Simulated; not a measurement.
# Collinear magnetic orders of hypothetical CoAg4

Wanted: the moments of hypothetical CoAg4 and the energy of each order that was tried.

Method: LDA; plane-wave spin-polarised DFT, collinear, default PAW files, relaxation of atoms and cell.

## (1) Starting point

It takes space group I4/m (No. 87, tetragonal). The conventional cell has a = 6.551 Å, b = 6.551 Å, c = 4.067 Å, α = 90.00°, β = 90.00°, γ = 90.00°. Nearest to Co lie 12 Ag at 2.89 to 2.92 Å. Nearest to Ag lie 9 Ag at 2.86 to 3.01 Å and 3 Co at 2.89 to 2.92 Å. invented: VAu4 (I4/m) with Ag for Au, Co for V. Farther neighbours are not listed.

## (2) A first, coarse relaxation

Cell and atoms are relaxed together, until forces and stress fall under their thresholds.

File input.yaml:

```yaml
crystal:
  lattice:
    - [-3.275672, 3.275672, 2.033745]
    - [3.275672, -3.275672, 2.033745]
    - [3.275672, 3.275672, -2.033745]
  atoms:
    - { symbol: Co, position: [0.0, 0.0, 0.0], spin: 2.0 }
    - { symbol: Ag, position: [0.60341642, 0.20474355, 0.80815997] }
    - { symbol: Ag, position: [0.39658358, 0.79525645, 0.19184003] }
    - { symbol: Ag, position: [0.20474355, 0.39658358, 0.60132713] }
    - { symbol: Ag, position: [0.79525645, 0.60341642, 0.39867287] }
magnetization:
  spin_polarized: true
kpoints:
  mp_grid: { grid: [8, 8, 8] }
hamiltonian:
  xc: lda
scf:
  occupations: { method: fermi_dirac, width: 0.15 }
  lower_state_search: "off"
relax:
  adjacent_minimum: "off"
  f_tol: 0.05
  max_steps: 40
  cell: { stress_tol: 0.5 }
```

Run with:

```sh
$ dft run input.yaml --threads 2 --pin off --max-ram 5120MiB --backend cpu --events-out ev --progress --plain --runs-dir out
```

Numbers of over 12 decimals in the logs are rounded to 6 here.

Log:

```text
band count auto-derived: 58 (N_el = 93.0; filled up to band 47; 57 by the electrons, moments and atoms)
Engine: dft, aarch64-unknown-linux-gnu
Pseudopotentials: kind: paw
Pseudopotential: Co, paw, valence charge 17, recommended cutoff 420 eV (normal), Co.paw
Pseudopotential: Ag, paw, valence charge 19, recommended cutoff 420 eV (normal), Ag.paw
Functional definition: SPW92
  exchange = slater_x
  correlation = pw_c
Crystal: 5 atoms, lattice volume = 87.289 Å³
Basis set: ecut = 420 eV, 1719 PW (Γ)
Bands: 58, of which v1, the nominal top of the filled ones, is band 47 counted from 1 (46 counted from 0)
Symmetry: 8 space group operations
Space group: I4/m (ITA 87), of the structure as read, at distance tolerance 4.4e-5 Å
Magnetic group: BNS 87.75 (UNI 735), of the structure as read, at distance tolerance 4.4e-5 Å
k-points: 78 of 512
Non-local potential: Co, projectors of the file, l = 0: 3, l = 1: 2, l = 2: 3, l = 3: 1
Non-local potential: Ag, projectors of the file, l = 0: 3, l = 1: 2, l = 2: 2, l = 3: 1
PAW form: soft (Blöchl's): semilocal exchange-correlation on the pseudo side does not see the compensation charge
PAW frozen core: Co, regenerated for the run's functional, and the local potential with it (the file was generated under x = pbe(κ = 0.804, μ = 0.219515), c = pbe(β = 0.066725))
PAW frozen core: Ag, regenerated for the run's functional, and the local potential with it (the file was generated under x = pbe(κ = 0.804, μ = 0.219515), c = pbe(β = 0.066725))
PAW one-centre angular grid: Co, 590 points (default); XC on 64 Gauss nodes
PAW one-centre angular grid: Ag, 590 points (default); XC on 64 Gauss nodes
Initial density: superposition of atomic densities (chi_scale 0.1, normalization cell)
Starting moments: Σ|m| = 2 μB on 1 of 5 sites
Initial wavefunctions: pseudopotential atomic-orbital guess
Functional: x = slater, c = lda
SCF iter   1: F=—  HF=-34899.517784 eV  |F-HF|=—  |Δ(HF+E_count)|=         —  Δρ=2.07e-1 (↑7.04e-2 ↓2.07e-1)  dr2=6.79e1  dr2_m=5.29e0  M=0.124 μB ∫|m|=0.321 μB  β_m=0.30  ethr=3.10e-3  ⟨swp⟩=5.2  Hψ=27985  notcnv=0  defer=101
preconditioner: auto → Kerker (q_TF=auto, 2.757 Å⁻¹)  [metal: Δε(μ)=0.019 eV  Ē_g=9.438 eV  σ=0.150 eV  W_gap=0.03  n_scr=36 (ndim 8)  ℏωp=28.9 eV  f_vac=0.000  D(μ)=2.15/eV (n_scr^D=16)]
spin=Collinear: Kerker preconditioning applied to the charge; magnetization (m = ρ↑ − ρ↓) channel mixes plain (no charge-response kernel on spin).
SCF iter   2: F=—  HF=-34896.427724 eV  |F-HF|=—  |Δ(HF+E_count)|=    3.09e0  Δρ=1.70e-1 (↑7.82e-2 ↓1.70e-1)  dr2=3.39e1  dr2_m=1.86e0  M=2.585 μB ∫|m|=2.661 μB  β_m=1.00  ethr=3.10e-3  ⟨swp⟩=3.0  Hψ=20203  notcnv=0  defer=459
SCF iter   3: F=—  HF=-34893.568622 eV  |F-HF|=—  |Δ(HF+E_count)|=    2.86e0  Δρ=5.96e-2 (↑3.52e-2 ↓5.96e-2)  dr2=3.47e0  dr2_m=1.51e0  M=1.373 μB ∫|m|=1.579 μB  β_m=0.30  ethr=3.10e-3  ⟨swp⟩=2.7  Hψ=19653  notcnv=0  defer=340
SCF iter   4: F=—  HF=-34893.264210 eV  |F-HF|=—  |Δ(HF+E_count)|=   3.04e-1  Δρ=2.06e-2 (↑2.06e-2 ↓1.52e-2)  dr2=2.40e-1  dr2_m=1.97e-1  M=1.694 μB ∫|m|=1.871 μB  β_m=1.00  ethr=3.10e-3  ⟨swp⟩=2.0  Hψ=11567  notcnv=0  defer=410
SCF iter   5: F=—  HF=-34893.396375 eV  |F-HF|=—  |Δ(HF+E_count)|=   1.32e-1  Δρ=1.35e-2 (↑5.11e-3 ↓1.35e-2)  dr2=2.07e-1  dr2_m=3.45e-2  M=1.802 μB ∫|m|=1.988 μB  β_m=1.00  ethr=2.58e-4  ⟨swp⟩=2.0  Hψ=17517  notcnv=0  defer=401
SCF iter   6: F=—  HF=-34893.372618 eV  |F-HF|=—  |Δ(HF+E_count)|=   2.38e-2  Δρ=3.89e-3 (↑3.72e-3 ↓3.89e-3)  dr2=5.28e-2  dr2_m=2.29e-5  M=1.797 μB ∫|m|=1.991 μB  β_m=0.30  ethr=2.23e-4  ⟨swp⟩=1.1  Hψ=9860  notcnv=0  defer=378
SCF iter   7: F=—  HF=-34893.384203 eV  |F-HF|=—  |Δ(HF+E_count)|=   1.16e-2  Δρ=1.01e-2 (↑1.59e-3 ↓1.01e-2)  dr2=9.42e-2  dr2_m=1.98e-2  M=1.680 μB ∫|m|=1.881 μB  β_m=0.30  ethr=5.67e-5  ⟨swp⟩=2.0  Hψ=9309  notcnv=0  defer=378
[...]
SCF iter  18: F=-34893.393523 eV  HF=-34893.393523 eV  |F-HF|=6.62e-8  |Δ(HF+E_count)|=   4.86e-8  Δρ=6.93e-6 (↑2.22e-6 ↓6.93e-6)  dr2=6.93e-8  dr2_m=4.62e-9  M=1.773 μB ∫|m|=1.983 μB  ethr=1.08e-10  ⟨swp⟩=2.0  Hψ=25687  notcnv=0
SCF 1 converged in 18 iterations: F = -34893.393523 eV  dr2 = 6.93e-8
[...]
relax step   1: F+E_penalty+E_count = -34893.39352304 eV  Δ(F+E_penalty+E_count) = +0.000e0 eV  max|allowed force component| = 6.047e-2 eV/Å  Δτ_max = 0.0000 Å  P = -15.164 GPa  Ω = 87.289 Å³  (18 SCF iters, dr2 threshold 1.00e-7 eV, accepted)
[...]
relax step   2: F+E_penalty+E_count = -34894.10146395 eV  Δ(F+E_penalty+E_count) = -7.079e-1 eV  max|allowed force component| = 4.094e-2 eV/Å  Δτ_max = 0.0075 Å  P = -1.210 GPa  Ω = 75.306 Å³  energy of the carried Pulay correction = +3.398e-3 eV  (12 SCF iters, dr2 threshold 5.00e-7 eV, accepted)
[...]
relax step   4: F+E_penalty+E_count = -34894.10471256 eV  Δ(F+E_penalty+E_count) = -3.905e-4 eV  max|allowed force component| = 3.658e-3 eV/Å  Δτ_max = 0.0005 Å  P = +0.009 GPa  Ω = 74.683 Å³  energy of the carried Pulay correction = +3.589e-3 eV  (8 SCF iters, dr2 threshold 5.00e-7 eV, accepted)
[...]
relax step   5: F+E_penalty+E_count = -34894.10176634 eV  Δ(F+E_penalty+E_count) = +2.946e-3 eV  max|allowed force component| = 3.669e-3 eV/Å  Δτ_max = 0.0000 Å  P = -0.010 GPa  Ω = 74.683 Å³  stress off target by 1.49e-1 GPa  SCF on the basis re-selected at this cell (its energy is not comparable with the rows above)  (8 SCF iters)
basis re-selected at this cell: Δ(F+E_penalty+E_count) = +2.946e-3 eV, ΔP = -0.019 GPa vs the last step (what re-selecting the basis moved, of the pressure what is left beyond the Pulay correction that the steps carried, after the strain that the cell walked since its last selection, with what the two solves' SCF thresholds leave and, on support functions, any second-order correction that the steps lacked; it is no m [...]
SCF converged after 8 iterations
Magnetization: 1.5538 μB (47.2769 up, 45.7231 down)
Absolute magnetization: 1.7400 μB (∫|ρ↑−ρ↓|, with the PAW one-centre terms)
Spin contamination: 0.0903 ħ² per cell (⟨S²⟩ above its minimum at these occupations)
Per-site moments (μB) at R_I (Å): [(1.558479, 1.131601), (0.00857769, 1.124531), (0.00857769, 1.124531), (0.00857769, 1.124531), (0.00857769, 1.124531)]
Free energy (F): -34894.101766 eV
Harris-Foulkes:  -34894.101766 eV  (|F-HF|=0.00e0)
Internal energy: -34893.753030 eV  (E = F + TS)
E sigma→0 (E₀):  -34893.927398 eV
Entropy (-TS):   -0.348736 eV (-69.747 meV/atom)
Fermi energy:    18.529254 eV
--- Per-component energies (eV) ---
  E_band       = -1098.521817
  E_kinetic    = 2564.817431
  E_local      = -11265.883940  (includes V_loc(G=0)·N_el)
  E_nonlocal   = 810.671059
  E_hartree    = 5040.613291
  E_xc         = -893.878343
  E_vxc        = -1145.043719  (∫ρ·V_xc dr)
  E_paw        = -16535.052082  (= ΣΔE_a)
  E_vpaw       = -2144.310324  (= ΣTr[D̂ρ^β])
  E_aug_tail   = 0.001002  (compensation charges beyond the density's cutoff)
  E_ewald      = -14618.358930
  E_core_change = 3.317481  (= ΣΔE_core)
  E_smearing   = -0.348736  (= −TS)
  E_closure    = -0.000000  (closes the sum)
  Σ components = -34894.101766   (vs F -34894.101766, Δ=0.00e0)
--- Forces (eV/Å), atoms counted from 1 ---
  atom   1  Co     0.00000000     0.00000000     0.00000000
  atom   2  Ag    -0.00366890     0.00034417     0.00000000
  atom   3  Ag     0.00366890    -0.00034417     0.00000000
  atom   4  Ag    -0.00034417    -0.00366890     0.00000000
  atom   5  Ag     0.00034417     0.00366890     0.00000000
  max |Σ_I F_I| component: 6.94e-18 eV/Å
--- Stress (GPa, compression-positive) ---
       -0.089332       0.000000       0.000000
       -0.000000      -0.089332       0.000000
       -0.000000       0.000000       0.149375
  P = ⅓ Tr σ = -0.0098 GPa (-0.098 kbar)
--- Relaxed structure (4 steps of the walk, 4 accepted, 1 SCFs on fresh bases) ---
  F+E_penalty+E_count = -34894.10176634 eV   max|allowed force component| = 3.669e-3 eV/Å   (the final SCF, on the basis selected at the relaxed cell)
  cell:  # Å, volume = 74.6829 Å³
    - [-3.102801, 3.102801, 1.939337]
    - [3.102801, -3.102801, 1.939337]
    - [3.102801, 3.102801, -1.939337]
  atoms:
    - { symbol: Co, position: [0, 0, 0] }
    - { symbol: Ag, position: [0.602455, 0.204604, 0.807058] }
    - { symbol: Ag, position: [0.397545, 0.795396, 0.192942] }
    - { symbol: Ag, position: [0.204604, 0.397545, 0.602149] }
    - { symbol: Ag, position: [0.795396, 0.602455, 0.397851] }
```

Run time: 1.8 min. Hardware: 2 threads of Arm Neoverse V1, shared host; peak memory 0.74 GiB.

Relaxation path:

```csv
step,energy less that of the first step (eV),largest force component (eV/Å),pressure (GPa),volume (Å³)
1,0.0000,0.0605,-15.16,87.29
2,-0.7079,0.0409,-1.21,75.31
3,-0.7108,0.0060,0.53,74.42
4,-0.7112,0.0037,0.01,74.68
5*,-0.7082,0.0037,-0.01,74.68
```

Relaxation steps marked * repeat the geometry before them on a plane-wave basis chosen anew for their cell, so energy and pressure can jump there.

Forces are held to the 8 operations that the run works with; a distortion that breaks them can't arise in this run.

```
conventional cell, symmetrised  before  after   change
                         a (Å)   6.551  6.206   -5.3 %
                         b (Å)   6.551  6.206   -5.3 %
                         c (Å)   4.067  3.879   -4.6 %
              volume (Å³/atom)   17.46  14.94  -14.4 %
```

Final coordinates:

```xyz
5
Lattice="-3.1028 3.1028 1.9393 3.1028 -3.1028 1.9393 3.1028 3.1028 -1.9393" Properties=species:S:1:pos:R:3 pbc="T T T"
Co    0.0000    0.0000    0.0000
Ag    1.2697    3.7386    0.0000
Ag    1.8331   -0.6358    1.9393
Ag    2.4670    1.2697    0.0000
Ag    0.6358    1.8331    1.9393
```

The relaxation ends with a largest force component of 0.0037 eV/Å and a pressure of -0.01 GPa.

## (3) Relaxing the structure

This relaxation starts from the cell in which the run before ended, with a plane-wave basis chosen for that cell.

File input.yaml:

```yaml
crystal:
  lattice:
    - [-3.1028009, 3.1028009, 1.93933701]
    - [3.1028009, -3.1028009, 1.93933701]
    - [3.1028009, 3.1028009, -1.93933701]
  atoms:
    - { symbol: Co, position: [0.0, 0.0, 0.0], spin: 2.0 }
    - { symbol: Ag, position: [0.6024548, 0.20460352, 0.80705832] }
    - { symbol: Ag, position: [0.3975452, 0.79539648, 0.19294168] }
    - { symbol: Ag, position: [0.20460352, 0.3975452, 0.60214872] }
    - { symbol: Ag, position: [0.79539648, 0.6024548, 0.39785128] }
magnetization:
  spin_polarized: true
kpoints:
  mp_grid: { grid: [12, 12, 12] }
hamiltonian:
  xc: lda
scf:
  occupations: { method: fermi_dirac, width: 0.15 }
  lower_state_search: "off"
relax:
  adjacent_minimum: "off"
  f_tol: 0.01
  max_steps: 60
  cell: {}
```

Log:

```text
[...]
Crystal: 5 atoms, lattice volume = 74.683 Å³
Basis set: ecut = 420 eV, 1423 PW (Γ)
Bands: 58, of which v1, the nominal top of the filled ones, is band 47 counted from 1 (46 counted from 0)
Symmetry: 8 space group operations
[...]
k-points: 242 of 1728
[...]
Starting moments: Σ|m| = 2 μB on 1 of 5 sites
[...]
SCF iter   1: F=—  HF=-34901.002299 eV  |F-HF|=—  |Δ(HF+E_count)|=         —  Δρ=2.23e-1 (↑7.93e-2 ↓2.23e-1)  dr2=6.78e1  dr2_m=5.28e0  M=0.126 μB ∫|m|=0.322 μB  β_m=0.30  ethr=3.10e-3  ⟨swp⟩=5.1  Hψ=86522  notcnv=0  defer=535
[...]
SCF iter  18: F=-34894.103163 eV  HF=-34894.103163 eV  |F-HF|=1.09e-8  |Δ(HF+E_count)|=   2.44e-8  Δρ=2.23e-6 (↑1.34e-6 ↓2.23e-6)  dr2=1.05e-8  dr2_m=1.53e-10  M=1.557 μB ∫|m|=1.738 μB  ethr=1.08e-10  ⟨swp⟩=2.0  Hψ=79460  notcnv=0
SCF 1 converged in 18 iterations: F = -34894.103163 eV  dr2 = 1.05e-8
[...]
relax step   1: F+E_penalty+E_count = -34894.10316254 eV  Δ(F+E_penalty+E_count) = +0.000e0 eV  max|allowed force component| = 4.066e-3 eV/Å  Δτ_max = 0.0000 Å  P = -0.026 GPa  Ω = 74.683 Å³  (18 SCF iters, dr2 threshold 1.00e-7 eV, accepted)
[...]
relax step   2: F+E_penalty+E_count = -34894.10324741 eV  Δ(F+E_penalty+E_count) = -8.487e-5 eV  max|allowed force component| = 3.385e-3 eV/Å  Δτ_max = 0.0005 Å  P = +0.021 GPa  Ω = 74.658 Å³  energy of the carried Pulay correction = +8.025e-6 eV  (6 SCF iters, dr2 threshold 2.09e-8 eV, accepted)
[...]
relax step   4: F+E_penalty+E_count = -34894.10333466 eV  Δ(F+E_penalty+E_count) = -4.178e-5 eV  max|allowed force component| = 3.829e-3 eV/Å  Δτ_max = 0.0006 Å  P = +0.064 GPa  Ω = 74.635 Å³  energy of the carried Pulay correction = +1.534e-5 eV  (8 SCF iters, dr2 threshold 4.10e-8 eV, accepted)
[...]
relax step   6: F+E_penalty+E_count = -34894.10333058 eV  Δ(F+E_penalty+E_count) = +5.269e-6 eV  max|allowed force component| = 6.194e-5 eV/Å  Δτ_max = 0.0000 Å  P = +0.000 GPa  Ω = 74.667 Å³  stress off target by 1.54e-4 GPa  SCF on the basis re-selected at this cell (its energy is not comparable with the rows above)  (6 SCF iters)
[...]
SCF converged after 6 iterations
Magnetization: 1.5558 μB (47.2779 up, 45.7221 down)
Absolute magnetization: 1.7403 μB (∫|ρ↑−ρ↓|, with the PAW one-centre terms)
[...]
Per-site moments (μB) at R_I (Å): [(1.559742, 1.133184), (0.00859397, 1.124741), (0.00859397, 1.124741), (0.00859397, 1.124741), (0.00859397, 1.124741)]
Free energy (F): -34894.103331 eV
[...]
Internal energy: -34893.756192 eV  (E = F + TS)
E sigma→0 (E₀):  -34893.929761 eV
Entropy (-TS):   -0.347139 eV (-69.428 meV/atom)
Fermi energy:    18.533898 eV
[...]
--- Forces (eV/Å), atoms counted from 1 ---
  atom   1  Co     0.00000000     0.00000000     0.00000000
  atom   2  Ag     0.00000946    -0.00006194     0.00000000
  atom   3  Ag    -0.00000946     0.00006194     0.00000000
  atom   4  Ag     0.00006194     0.00000946     0.00000000
  atom   5  Ag    -0.00006194    -0.00000946     0.00000000
  max |Σ_I F_I| component: 0.00e0 eV/Å
--- Stress (GPa, compression-positive) ---
        0.000154      -0.000000       0.000000
        0.000000       0.000154       0.000000
       -0.000000       0.000000       0.000021
  P = ⅓ Tr σ = 0.0001 GPa (0.001 kbar)
--- Relaxed structure (5 steps of the walk, 5 accepted, 1 SCFs on fresh bases) ---
[...]
cell:  # Å, volume = 74.6667 Å³
    - [-3.096840, 3.096840, 1.946388]
    - [3.096840, -3.096840, 1.946388]
    - [3.096840, 3.096840, -1.946388]
  atoms:
    - { symbol: Co, position: [0, 0, 0] }
    - { symbol: Ag, position: [0.602765, 0.204353, 0.807118] }
    - { symbol: Ag, position: [0.397235, 0.795647, 0.192882] }
    - { symbol: Ag, position: [0.204353, 0.397235, 0.601589] }
    - { symbol: Ag, position: [0.795647, 0.602765, 0.398411] }
```

It took 5.1 min on 2 threads; peak memory 1.4 GiB; 10 min of CPU time.

Relaxation path:

```csv
step,energy less that of the first step (eV),largest force component (eV/Å),pressure (GPa),volume (Å³)
1,0.0000,0.0041,-0.03,74.68
2,-0.0001,0.0034,0.02,74.66
3,-0.0001,0.0025,-0.11,74.72
4,-0.0002,0.0038,0.06,74.64
5,-0.0002,0.0001,0.00,74.67
6*,-0.0002,0.0001,0.00,74.67
```

Relaxation steps marked * repeat the geometry before them on a plane-wave basis chosen anew for their cell, so energy and pressure can jump there.

The run keeps the 8 symmetry operations that it works with, so distortions that break them were not tested.

```
conventional cell, symmetrised  before  after  change
                         a (Å)   6.206  6.194  -0.2 %
                         b (Å)   6.206  6.194  -0.2 %
                         c (Å)   3.879  3.893  +0.4 %
              volume (Å³/atom)   14.94  14.93  -0.0 %
```

Final coordinates:

```cif
data_structure
_symmetry_space_group_name_H-M 'P 1'
_symmetry_Int_Tables_number 1
_cell_length_a 4.7926
_cell_length_b 4.7926
_cell_length_c 4.7926
_cell_angle_alpha 99.493
_cell_angle_beta 99.493
_cell_angle_gamma 132.077
_cell_volume 74.67
loop_
_atom_site_label
_atom_site_type_symbol
_atom_site_fract_x
_atom_site_fract_y
_atom_site_fract_z
_atom_site_occupancy
Co1 Co 0.00000 0.00000 0.00000 1
Ag2 Ag 0.60276 0.20435 0.80712 1
Ag3 Ag 0.39724 0.79565 0.19288 1
Ag4 Ag 0.20435 0.39724 0.60159 1
Ag5 Ag 0.79565 0.60276 0.39841 1
```

The cell shrank by 0.0 % in volume.

## (4) Start 1: ferro +

The first start has every moment pointing the same way.

input.yaml, the sections that differ from step 3:

```yaml
crystal:
  lattice:
    - [-3.09683984, 3.09683984, 1.94638813]
    - [3.09683984, -3.09683984, 1.94638813]
    - [3.09683984, 3.09683984, -1.94638813]
  atoms:
    - { symbol: Co, position: [0.0, 0.0, 0.0], spin: 2.0 }
    - { symbol: Ag, position: [0.60276499, 0.2043535, 0.80711849] }
    - { symbol: Ag, position: [0.39723501, 0.7956465, 0.19288151] }
    - { symbol: Ag, position: [0.2043535, 0.39723501, 0.60158851] }
    - { symbol: Ag, position: [0.7956465, 0.60276499, 0.39841149] }
checkpoint:
  write: ground.run
  compress: false
  write_wavefunctions: false
  write_every: 100000
# magnetization, kpoints, hamiltonian, scf: as in step 3
# relax: removed
```

Log:

```text
[...]
Crystal: 5 atoms, lattice volume = 74.667 Å³
Basis set: ecut = 420 eV, 1423 PW (Γ)
Bands: 58, of which v1, the nominal top of the filled ones, is band 47 counted from 1 (46 counted from 0)
Symmetry: 8 space group operations
[...]
k-points: 242 of 1728
[...]
Starting moments: Σ|m| = 2 μB on 1 of 5 sites
[...]
SCF iter   1: F=—  HF=-34901.002455 eV  |F-HF|=—  |Δ(HF+E_count)|=         —  Δρ=2.23e-1 (↑7.93e-2 ↓2.23e-1)  dr2=6.78e1  dr2_m=5.28e0  M=0.126 μB ∫|m|=0.322 μB  β_m=0.30  ethr=3.10e-3  ⟨swp⟩=5.1  Hψ=86428  notcnv=0  defer=535
[...]
SCF iter  18: F=-34894.103331 eV  HF=-34894.103331 eV  |F-HF|=9.86e-9  |Δ(HF+E_count)|=   2.36e-8  Δρ=2.11e-6 (↑1.28e-6 ↓2.11e-6)  dr2=9.52e-9  dr2_m=1.38e-10  M=1.556 μB ∫|m|=1.737 μB  ethr=1.08e-10  ⟨swp⟩=1.0  Hψ=56695  notcnv=0
SCF 1 converged in 18 iterations: F = -34894.103331 eV  dr2 = 9.52e-9
[...]
SCF converged after 18 iterations
Magnetization: 1.5558 μB (47.2779 up, 45.7221 down)
Absolute magnetization: 1.7403 μB (∫|ρ↑−ρ↓|, with the PAW one-centre terms)
[...]
Per-site moments (μB) at R_I (Å): [(1.559773, 1.133184), (0.00859421, 1.124741), (0.00859421, 1.124741), (0.00859421, 1.124741), (0.00859421, 1.124741)]
Free energy (F): -34894.103331 eV
[...]
Internal energy: -34893.756190 eV  (E = F + TS)
E sigma→0 (E₀):  -34893.929760 eV
Entropy (-TS):   -0.347141 eV (-69.428 meV/atom)
Fermi energy:    18.533927 eV
[...]
```

It took 87 s on 2 threads; peak memory 1.3 GiB.

Reading the cycles: dr2 is the Hartree energy of the density residual (eV), the measure of convergence; HF is the Harris–Foulkes estimate of the energy, which meets the free energy F at convergence.

Site moment by atom:

```csv
atom,site moment (μB)
Co1,1.56
Ag2,0.01
Ag3,0.01
Ag4,0.01
Ag5,0.01
```

The run ends ferromagnetic, with moments up to 1.56 μB.

(Part 1 of 2 ends here.)

[Logs and program files are shortened in this print: banners, set-up blocks, solver, clock and traceback lines can be left out without a mark of their own.]

[Logs are printed without paths, hosts, clocks, repeated set-up lines and the standing remarks that a program may print on its own settings, such as how far it seeks lower states.]

[Hosts, paths, dates, database ids (printed as entryN), source tags and the programs' standing remarks are cut or masked in the printed files.]

[Where a cell is said to come from a database of computed structures, the database is the Materials Project.]
